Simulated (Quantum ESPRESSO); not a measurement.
**MnAu4: which magnetic order is lowest**

Wanted: the moments of MnAu4 and the energy of each order that was tried.

Method: PBE; plane waves with GBRV 1.5 PBE potentials, no spin-orbit coupling, in Quantum ESPRESSO 7.5.

**1. The structure**

It takes space group I4/m (No. 87, tetragonal). Conventional cell: a = 6.531 Å, b = 6.531 Å, c = 4.002 Å, α = 90.00°, β = 90.00°, γ = 90.00°. Nearest to Mn lie 12 Au at 2.86 to 2.93 Å. Au has 9 Au at 2.85 to 2.98 Å and 3 Mn at 2.86 to 2.93 Å nearest. Farther neighbours are not listed.

The cell comes from Materials Project 2023-11-01, a database of computed structures, and need not be the stable phase.

**2. Run 1, typed as ferro +**

The signs are those of the starting moments on the seeded atoms, the atoms that are given a moment.

pw.in

```
&CONTROL
  calculation = 'scf'
  prefix = 'pwscf'
  outdir = './tmp'
  pseudo_dir = './pseudo'
  disk_io = 'nowf'
  tprnfor = .true.
  tstress = .true.
/
&SYSTEM
  ibrav = 0
  celldm(1) = 8
  nat = 5
  ntyp = 2
  ecutwfc = 40
  ecutrho = 280
  nbnd = 41
  occupations = 'smearing'
  smearing = 'fd'
  degauss = 0.00734986
  nspin = 2
  starting_magnetization(1) = 0.2333
  starting_magnetization(2) = 0
/
&ELECTRONS
  conv_thr = 1d-08
  electron_maxstep = 150
  mixing_beta = 0.3
/
ATOMIC_SPECIES
Mn     54.9380 mn_pbe_v1.5.uspp.F.UPF
Au    196.9666 au_pbe_v1.uspp.F.UPF
CELL_PARAMETERS alat
  -0.7713098232084    0.7713098232084    0.4726816080395
   0.7713098232084   -0.7713098232084    0.4726816080395
   0.7713098232084    0.7713098232084   -0.4726816080395
ATOMIC_POSITIONS crystal
Mn      0.0000000000    0.0000000000    0.0000000000
Au      0.6015449600    0.7953882600    0.3969332300
Au      0.7953882600    0.3984550400    0.1938433000
Au      0.2046117400    0.6015449600    0.8061567000
Au      0.3984550400    0.2046117400    0.6030667700
K_POINTS automatic
14 14 14 0 0 0
```

Launch:

```
$ OMP_NUM_THREADS=1 mpirun -n 8 pw.x -nk 8 -in pw.in > pw.out
```

The program printed:

```text
Program PWSCF v.7.5 starts

     Message from routine setup:
     using ibrav=0 with symmetry is DISCOURAGED, use correct ibrav instead

     K-points division:     npool     =       8
     Subspace diagonalization in iterative solution of the eigenvalue problem:

     G-vector sticks info
     --------------------
     sticks:   dense  smooth     PW     G-vecs:    dense   smooth      PW
     Sum        1479     841    289                45561    19659    4013

     Using Slab Decomposition

     bravais-lattice index     =            0
     lattice parameter (alat)  =       8.0000  a.u.
     unit-cell volume          =     575.9123 (a.u.)^3
     number of atoms/cell      =            5
     number of atomic types    =            2
     number of electrons       =        59.00
     number of Kohn-Sham states=           41
     kinetic-energy cutoff     =      40.0000  Ry
     charge density cutoff     =     280.0000  Ry
     scf convergence threshold =      1.0E-08
     mixing beta               =       0.3000
     number of iterations used =            8  plain     mixing
     Exchange-correlation= SLA  PW   PBE  PBE
                           (   1   4   3   4   0   0   0)

     celldm(1)=   8.000000  celldm(2)=   0.000000  celldm(3)=   0.000000
     celldm(4)=   0.000000  celldm(5)=   0.000000  celldm(6)=   0.000000

     crystal axes: (cart. coord. in units of alat)
               a(1) = (  -0.771310   0.771310   0.472682 )
               a(2) = (   0.771310  -0.771310   0.472682 )
               a(3) = (   0.771310   0.771310  -0.472682 )

     reciprocal axes: (cart. coord. in units 2 pi/alat)
               b(1) = (  0.000000  0.648248  1.057794 )
               b(2) = (  0.648248  0.000000  1.057794 )
               b(3) = (  0.648248  0.648248  0.000000 )

     PseudoPot. # 1 for Mn read from file:
     mn_pbe_v1.5.uspp.F.UPF
     Pseudo is Ultrasoft + core correction, Zval = 15.0
     Generated by new atomic code, or converted to UPF format
     Using radial grid of  859 points,  6 beta functions with:
                l(1) =   0
                l(2) =   0
                l(3) =   1
                l(4) =   1
                l(5) =   2
                l(6) =   2
     Q(r) pseudized with  8 coefficients,  rinner =    0.950   0.950   0.950
                                                       0.950   0.950

     PseudoPot. # 2 for Au read from file:
     au_pbe_v1.uspp.F.UPF
     Pseudo is Ultrasoft + core correction, Zval = 11.0
     Generated by new atomic code, or converted to UPF format
     Using radial grid of  985 points,  7 beta functions with:
                l(1) =   0
                l(2) =   0
                l(3) =   1
                l(4) =   1
                l(5) =   2
                l(6) =   2
                l(7) =   3
     Q(r) pseudized with  6 coefficients,  rinner =    1.900   1.900   1.900
                                                       1.900   1.900   1.900
                                                       1.900

     atomic species   valence    mass     pseudopotential
     Mn               15.00    54.93800     Mn( 1.00)
     Au               11.00   196.96660     Au( 1.00)

     Starting magnetic structure
     atomic species   magnetization
     Mn              0.233
     Au              0.000

      8 Sym. Ops., with inversion, found

   Cartesian axes

     site n.     atom                  positions (alat units)
         1        Mn     tau(   1) = (   0.0000000   0.0000000   0.0000000  )
         2        Au     tau(   2) = (   0.4556717   0.1566453   0.4726816  )
         3        Au     tau(   3) = (  -0.1566453   0.4556717   0.4726816  )
         4        Au     tau(   4) = (   0.9279551   0.3156381   0.0000000  )
         5        Au     tau(   5) = (   0.3156381   0.6146646   0.0000000  )

     number of k points=   376  Fermi-Dirac smearing, width (Ry)=  0.0073

     Number of k-points >= 100: set verbosity='high' to print them.

     Dense  grid:    45561 G-vectors     FFT dimensions: (  54,  54,  54)

     Smooth grid:    19659 G-vectors     FFT dimensions: (  40,  40,  40)

     Check: negative core charge=   -0.000009
     Generating pointlists ...
     new r_m :   0.2784 (alat units)  2.2274 (a.u.) for type    1
     new r_m :   0.2776 (alat units)  2.2206 (a.u.) for type    2

     Initial potential from superposition of free atoms

     starting charge      58.4994, renormalised to      59.0000
     Starting wfcs are   49 randomized atomic wfcs

     Self-consistent Calculation

     iteration #  1     ecut=    40.00 Ry     beta= 0.30
     Davidson diagonalization with overlap
     ethr =  1.00E-02,  avg # of iterations =  3.4

     total energy              =    -670.48293980 Ry
     estimated scf accuracy    <       2.12526741 Ry

     total magnetization       =     3.27 Bohr mag/cell
     absolute magnetization    =     3.43 Bohr mag/cell

     iteration #  2     ecut=    40.00 Ry     beta= 0.30
     Davidson diagonalization with overlap
     ethr =  3.60E-03,  avg # of iterations =  2.1

     total energy              =    -670.39190304 Ry
     estimated scf accuracy    <       8.65685177 Ry

     total magnetization       =     1.69 Bohr mag/cell
     absolute magnetization    =     1.73 Bohr mag/cell

     iteration #  3     ecut=    40.00 Ry     beta= 0.30
     Davidson diagonalization with overlap
     ethr =  3.60E-03,  avg # of iterations =  2.0

     total energy              =    -671.17691133 Ry
     estimated scf accuracy    <       0.03772361 Ry

     total magnetization       =     3.88 Bohr mag/cell
     absolute magnetization    =     4.10 Bohr mag/cell

     [... further iterations left out ...]

     iteration # 11     ecut=    40.00 Ry     beta= 0.30
     Davidson diagonalization with overlap
     ethr =  8.41E-09,  avg # of iterations =  1.5

     negative rho (up, down):  0.000E+00 2.657E-04

     total energy              =    -671.19533692 Ry
     estimated scf accuracy    <       0.00000102 Ry

     total magnetization       =     4.15 Bohr mag/cell
     absolute magnetization    =     4.51 Bohr mag/cell

     iteration # 12     ecut=    40.00 Ry     beta= 0.30
     Davidson diagonalization with overlap
     ethr =  1.73E-09,  avg # of iterations =  2.0

     negative rho (up, down):  0.000E+00 2.655E-04

     total energy              =    -671.19533715 Ry
     estimated scf accuracy    <       0.00000003 Ry

     total magnetization       =     4.15 Bohr mag/cell
     absolute magnetization    =     4.51 Bohr mag/cell

     iteration # 13     ecut=    40.00 Ry     beta= 0.30
     Davidson diagonalization with overlap
     ethr =  4.77E-11,  avg # of iterations =  5.2

     negative rho (up, down):  0.000E+00 2.655E-04

     total energy              =    -671.19533716 Ry
     estimated scf accuracy    <       0.00000008 Ry

     total magnetization       =     4.15 Bohr mag/cell
     absolute magnetization    =     4.51 Bohr mag/cell

     iteration # 14     ecut=    40.00 Ry     beta= 0.30
     Davidson diagonalization with overlap
     ethr =  4.77E-11,  avg # of iterations =  2.2

     negative rho (up, down):  0.000E+00 2.655E-04

     Magnetic moment per site  (integrated on atomic sphere of radius R)
     atom   1 (R=0.278)  charge= 13.6735  magn=  4.0281
     atom   2 (R=0.278)  charge=  9.2827  magn=  0.0247
     atom   3 (R=0.278)  charge=  9.2827  magn=  0.0247
     atom   4 (R=0.278)  charge=  9.2827  magn=  0.0247
     atom   5 (R=0.278)  charge=  9.2827  magn=  0.0247

     End of self-consistent calculation

     Number of k-points >= 100: set verbosity='high' to print the bands.

     the Fermi energy is    15.0194 ev

!    total energy              =    -671.19533718 Ry
     estimated scf accuracy    <          5.0E-09 Ry
     smearing contrib. (-TS)   =      -0.00385196 Ry
     internal energy E=F+TS    =    -671.19148521 Ry

     The total energy is F=E-TS. E is the sum of the following terms:
     one-electron contribution =     -79.63453587 Ry
     hartree contribution      =     100.46464946 Ry
     xc contribution           =    -275.66482162 Ry
     ewald contribution        =    -416.35677718 Ry

     total magnetization       =     4.15 Bohr mag/cell
     absolute magnetization    =     4.51 Bohr mag/cell

     convergence has been achieved in  14 iterations

     negative rho (up, down):  0.000E+00 2.655E-04

     Forces acting on atoms (cartesian axes, Ry/au):

     atom    1 type  1   force =     0.00000000    0.00000000    0.00000000
     atom    2 type  2   force =    -0.00094953    0.00016431   -0.00000000
     atom    3 type  2   force =    -0.00016431   -0.00094953   -0.00000000
     atom    4 type  2   force =     0.00016431    0.00094953   -0.00000000
     atom    5 type  2   force =     0.00094953   -0.00016431    0.00000000

     Total force =     0.001927     Total SCF correction =     0.000178

     Computing stress (Cartesian axis) and pressure

     negative rho (up, down):  0.000E+00 2.655E-04
          total   stress  (Ry/bohr**3)                   (kbar)     P=       16.33
   0.00010823  -0.00000000   0.00000000           15.92       -0.00        0.00
   0.00000000   0.00010823   0.00000000            0.00       15.92        0.00
   0.00000000   0.00000000   0.00011658            0.00        0.00       17.15

=------------------------------------------------------------------------------=
   JOB DONE.
=------------------------------------------------------------------------------=
```

It took 4.7 min on 8 MPI ranks of Arm Neoverse V2, shared host; peak memory 2.2 GiB; 38 min of CPU time.

Spin moment in the atom's sphere by atom:

| atom | spin moment in the atom's sphere (μB) |
| --- | --- |
| Mn1 | 4.03 |
| Au2 | 0.02 |
| Au3 | 0.02 |
| Au4 | 0.02 |
| Au5 | 0.02 |

Read from the output:

```yaml
smearing_term_ts: 0.05241 eV
pressure: 1.633 GPa
magnetization: 4.148 μB
absolute_magnetization: 4.514 μB
final_state: ferromagnetic
```

Spin density in the ab plane of the conventional cell at fractional z = 0.000, with atoms of Mn and Au within 0.2 Å of it.

Ten even steps from '0' (0.0 e/Å³) to '9' (5.7 e/Å³), each cell a mean:
```
830000000000000016
100000000000000001
000000000000000000
000000000000000000
000000000000000000
000000000000000000
000000000000000000
000000000000000000
000000000000000000
000000000000000000
000000000000000000
000000000000000000
000000000000000000
000000000000000000
000000000000000000
000000000000000000
410000000000000003
940000000000000018
```
Columns run along a (6.5 Å), rows up along b (6.5 Å), edges of the conventional cell, whose origin can differ from the input's. Atoms in or near the plane, at fractional coordinates: Mn at (0.00, 0.00), Au at (0.80, 0.40), Au at (0.40, 0.20), Au at (0.60, 0.80), Au at (0.20, 0.60).

Valence density in the ab plane of the conventional cell at fractional z = 0.000, with atoms of Mn and Au within 0.2 Å of it. It is the smooth field of the valence electrons, not physical close to the nuclei.

Ten steps, logarithmic in the rise over the least value, from '0' (0 e/Å³) to '9' (16 e/Å³), each cell a mean:
```
983000001222210269
641000002455421136
211000013566531012
011111013677641000
013443113566531000
135665312355421000
146765311122211000
146765310011122210
135654210001345431
112332100002466642
101111111012567652
000012333212466652
000024565321355531
000125676421123210
100135676520001111
421124565410000023
862112443210000148
984101111110000269
```
Columns run along a (6.5 Å), rows up along b (6.5 Å), edges of the conventional cell, whose origin can differ from the input's. Atoms in or near the plane, at fractional coordinates: Mn at (0.00, 0.00), Au at (0.80, 0.40), Au at (0.40, 0.20), Au at (0.60, 0.80), Au at (0.20, 0.60).

(Continued in part 2 of 2.)

[Logs and program files are shortened in this print: banners, set-up blocks, solver, clock and traceback lines can be left out without a mark of their own.]

[Logs are printed without paths, hosts, clocks, repeated set-up lines and the standing remarks that a program may print on its own settings, such as how far it seeks lower states.]

[Hosts, paths, dates, database ids (printed as entryN), source tags and the programs' standing remarks are cut or masked in the printed files.]

[Where a cell is said to come from a database of computed structures, the database is the Materials Project.]
